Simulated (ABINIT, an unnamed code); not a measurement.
# HgO (P3_221): changed settings of a GW run in ABINIT, part 2 of 2

Aim: change inputs of a GW run on HgO (P3_221) and see what moves.

ABINIT 10.8.3; PBEsol and many-body steps on it, plane waves. Known limits of the many-body steps: not at the basis limit; d shell near the gap, gap tends to lie low; no spin-orbit coupling; coarse k mesh.

So far. Step 3 (Base): The gap on the mesh goes from 1.32 eV to 2.37 eV, a correction of +1.05 eV. Step 4 (No symmetry in the self-energy): Against G0W0 in ABINIT (3×3×2 mesh, 170 bands, screening to 141.5 eV, Godby-Needs plasmon pole), the gap moves by +0.000 eV.

## 5. Point off the mesh

Level of this step: G0W0 on PBEsol, plane waves, norm-conserving pseudopotentials (ABINIT).

The input, run.abi:

```
acell 3*1.0 Angstrom
rprim 
  3.747305833896 0.000000000026 0.000000000000
  -1.873652916970 3.245262047891 0.000000000000
  0.000000000000 0.000000000000 8.899035000000
ntypat 2
znucl 80 8
natom 6
typat 1 1 1 2 2 2
xred 
  0.765327000000 0.765327000000 -0.000000000000
  0.234673000000 0.000000000000 0.666666666667
  0.000000000000 0.234673000000 0.333333333333
  0.444925000000 0.444925000000 0.500000000000
  0.555075000000 0.000000000000 0.166666666667
  0.000000000000 0.555075000000 0.833333333333
pp_dirpath "pseudos"
pseudos "Hg.upf, O.upf"
ecut 36
ngkpt 3 3 2
nshiftk 1
shiftk 0 0 0
kptopt 1
chksymbreak 0
istwfk *1
occopt 1
irdwfk 1
optdriver 4
nband 170
gwcalctyp 0
ecutsigx 36
symsigma 1
nkptgw 1
kptgw 
  0.137 0.291 0
bdgw 
  39 40
ecuteps 5.2
irdscr 1
ppmodel 1
indata_prefix "in"
outdata_prefix "out"
tmpdata_prefix "tmp"
```

Run with:

```console
$ OMP_NUM_THREADS=1 mpirun -n 8 abinit run.abi > log
```

What it wrote:

```text
.Version 10.8.3 of ABINIT. v10.8.2 released Aug 2026.

 Symmetries : space group P3_2 2 1 (#154); Bravais hP (primitive hexag.)
================================================================================
 Values of the parameters that define the memory need of the present run
     intxc =       0    ionmov =       0      iscf =       7    lmnmax =       7
     lnmax =       7     mgfft =      96  mpssoang =       4    mqgrid =    4543
     natom =       6  nloc_mem =       1    nspden =       1   nspinor =       1
    nsppol =       1      nsym =       6    n1xccc =    2501    ntypat =       2
    occopt =       1   xclevel =       2
-    mband =         170        mffmem =           1         mkmem =           1
       mpw =        7581          nfft =      153600          nkpt =           6
================================================================================
  Rough estimation (10% accuracy) of disk space for files :
================================================================================

--------------------------------------------------------------------------------
------------- Echo of variables that govern the present computation ------------
--------------------------------------------------------------------------------
 -outvars: echo values of preprocessed input variables --------
            acell      1.8897261259E+00  1.8897261259E+00  1.8897261259E+00 Bohr

             bdgw          39      40
      chksymbreak           0
             ecut      3.60000000E+01 Hartree
          ecuteps      5.20000000E+00 Hartree
         ecutsigx      3.60000000E+01 Hartree
          ecutwfn      3.60000000E+01 Hartree
-          fftalg         312
           irdscr           1
           irdwfk           1

              ixc     -116133
[...]
- 80.00000  20.00000  180301                  znucl, zion, pspdat
12 -116133 3 -1 1246                          pspcod,pspxc,lmax,lloc,mmax
     nproj     2     2     2     1
  pspatm : epsatm=   30.52476987
         --- l  ekb(1:nproj) -->
[...]
3    0.961656
 pspatm: atomic psp has been read  and splines computed

- O Generated using ONCVPSP code by D. R. Hamann
-  8.00000   6.00000  180301                  znucl, zion, pspdat
12 -116133 2 -1 936                           pspcod,pspxc,lmax,lloc,mmax
     nproj     2     2     1     0
  pspatm : epsatm=    6.22910120
         --- l  ekb(1:nproj) -->
             0    6.050032    0.820363
             1   -4.739617   -1.153841
             2   -1.335834
 pspatm: atomic psp has been read  and splines computed

   8.60040583E+03                                ecore*ucvol(ha*bohr**3)
--------------------------------------------------------------------------------

 ==== K-mesh for the wavefunctions ====
 Number of points in the irreducible wedge :     6
 Reduced coordinates and weights :

     1)     0.00000000E+00  0.00000000E+00  0.00000000E+00       0.05556
     2)     3.33333333E-01  0.00000000E+00  0.00000000E+00       0.33333
     3)     3.33333333E-01  3.33333333E-01  0.00000000E+00       0.11111
     4)     0.00000000E+00  0.00000000E+00  5.00000000E-01       0.05556
     5)     3.33333333E-01  0.00000000E+00  5.00000000E-01       0.33333
     6)     3.33333333E-01  3.33333333E-01  5.00000000E-01       0.11111

 Together with  6 symmetry operations and time-reversal symmetry
 yields    18 points in the full Brillouin Zone.

--- !ERROR
message: |
    k-point [ 1.3700E-01,  2.9100E-01,  0.0000E+00]  not in the list of k points treated in the preparatory SCF run.
     Change kptgw, or shiftk of previous run.

--- !ERROR
message: |
    k-point [ 1.3700E-01,  2.9100E-01,  0.0000E+00]  not in the list of k points treated in the preparatory SCF run.
     Change kptgw, or shiftk of previous run.

--- from the log ---
k-point [ 1.3700E-01,  2.9100E-01,  0.0000E+00]  not in the list of k points treated in the preparatory SCF run.
     Change kptgw, or shiftk of previous run.
```

The run stopped with an error.

The program's words: k-point [ 1.3700E-01,  2.9100E-01,  0.0000E+00]  not in the list of k points treated in the preparatory SCF run. Change kptgw, or shiftk of previous run.

The fault put into this input: point off the mesh.

## 6. The runs together

```csv
run,mesh,bands,screening cutoff (eV),DFT gap (eV),gap on the mesh (eV),direct (eV),ε∞ used
base,3×3×2,170,141.5,1.315,2.365,2.365,5.21
no symmetry in the self-energy,3×3×2,170,141.5,1.315,2.365,2.365,5.21
```

## 7. What came out

| Property | Result |
| --- | --- |
| base | 2.365 eV |
| no symmetry in the self-energy | 2.365 eV |
| known limits | not at the basis limit; d shell near the gap, gap tends to lie low; no spin-orbit coupling; coarse k mesh |

**Reading.** No symmetry in the self-energy: no change against base (keys changed: symsigma). Bands and cutoff are finite, so the gap is not at the basis limit. The miss can reach some tenths of an eV and take either sign; the mesh is an error of its own. In the G0W0 runs levels were corrected at 2 k points alone, so a gap called «on the mesh» is the least over those, and an edge elsewhere would be missed. A denser mesh or path gives a starting gap of 1.22 eV: the GW mesh misses a band edge, so its gaps are not the fundamental one. The 3×3×2 mesh is coarse for this cell, which bears on the long-range parts of exchange and screening. A d shell, filled or nearly so, lies near the gap. One-shot GW converges very slowly in bands there, not always from below, and on a semilocal start the gap tends to come out low; starts rich in exact exchange can overshoot instead. The many-body steps are scalar-relativistic: spin-orbit coupling is not in them.

[Paths, hosts, dates, memory and timing lines, banners, echoed tables and standing remarks are left out of the program output.]

[Logs are printed without paths, hosts, clocks, repeated set-up lines and the standing remarks that a program may print on its own settings, such as how far it seeks lower states.]

[Runs of the session that timed out or met a known fault of the program may be left out.]

[Hosts, paths, dates, database ids (printed as entryN), source tags and the programs' standing remarks are cut or masked in the printed files.]

[G0W0 gaps are taken among the corrected bands and points alone; a level outside them can change the order at an edge.]

[Where the unnamed code stands beside ABINIT at settings called matched, ABINIT's density can come from a denser mesh and the files from another edition; pairs whose starting gaps differed by over 0.03 eV were left out, so agreement reads better than it is.]
